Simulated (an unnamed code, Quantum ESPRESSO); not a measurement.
**MoSe2 (001), 2H: biaxial strain and the free axis**

A thin film takes the in-plane lattice of its substrate and is free along the normal. How do the free axis and the stress follow the misfit? The strained cell has c along the film normal; unstrained it is a = 3.2767 Å, b = 3.2767 Å, c = 12.7331 Å, α = 90.00°, β = 90.00°, γ = 120.00°, with 6 atoms.

Calculated with the unnamed code, PBE-D3(BJ), PAW files of the set soft_1, cutoff 600 eV, Fermi–Dirac smearing 0.02 eV, k-mesh 10×10×3, no spin polarisation, no spin-orbit coupling.

Relaxed positions at 0 %:

```
atom       x       y       z
  Mo  0.3333  0.6667  0.2500
  Mo  0.6667  0.3333  0.7500
  Se  0.3333  0.6667  0.6185
  Se  0.6667  0.3333  0.1185
  Se  0.3333  0.6667  0.8815
  Se  0.6667  0.3333  0.3815
```

| ε∥ (%) | a (Å) | c (Å) | ε⊥ (%) | σ (GPa, tension positive) |
| --- | --- | --- | --- | --- |
| −3 | 3.1784 | 12.8937 | 1.262 | −7.43 |
| −1 | 3.2439 | 12.7822 | 0.386 | −2.30 |
| 0 | 3.2767 | 12.7331 | 0.000 | −0.01 |
| 1 | 3.3094 | 12.6781 | −0.431 | 2.12 |
| 2 | 3.3422 | 12.6283 | −0.823 | 4.10 |
| 3 | 3.3750 | 12.5797 | −1.204 | 5.94 |

**Question.** A film of this kind shows the reflection with d = c/8 at 2θ = 57.378° (Cu Kα1, λ = 1.5406 Å). What are its in-plane strain and stress?

Least squares with y = y0 + y1 ε + y2 ε² (ε in %) gives ε⊥ = −0.018 + (−0.4110) ε + (0.0051) ε² and σ = −0.01 + (2.225) ε + (−0.082) ε² GPa. The linear terms put the ratio of free to applied strain at −0.411 and the biaxial modulus at 223 GPa.

Bragg's law gives c = 8λ/(2 sin θ) = 12.8369 Å, so ε⊥ = 0.815 %. Solving the quadratic for the root near zero gives ε∥ = −1.98 % and σ = −4.74 GPa. The run was made at −2 % and its stress is −4.77 GPa.

With c as the unique axis, zero normal stress gives ε⊥/ε∥ = −2C13/C33 for relaxed atoms, so 2C13/C33 is about 0.41.

The negative ε² term means that the crystal stiffens in compression and softens in tension.

The same fit over all rows at other levels or in other programs gives the strain ratio = −0.406 with PBE-D3(BJ) (Quantum ESPRESSO, PseudoDojo) and −0.408 with PBE-D3(BJ) (Quantum ESPRESSO, GBRV).

Wall times in the study that this comes from, which may hold more runs than are used here (PBE-D3(BJ), MoSe2, 6 atoms, k-mesh 10×10×3), on shared hosts:

| program | run | cutoff | hardware | runs | wall time |
| --- | --- | --- | --- | --- | --- |
| unnamed code | cell relaxation | 600 eV | 4 threads of Intel Xeon Platinum 8488C (Sapphire Rapids) | 1 | 16 s |
| unnamed code | cell relaxation and bands | 600 eV | 4 threads of Intel Xeon Platinum 8488C (Sapphire Rapids) | 7 | 10 to 18 s each |

[Logs are printed without paths, hosts, clocks, repeated set-up lines and the standing remarks that a program may print on its own settings, such as how far it seeks lower states.]

[This study's Quantum ESPRESSO runs used version 7.5.]
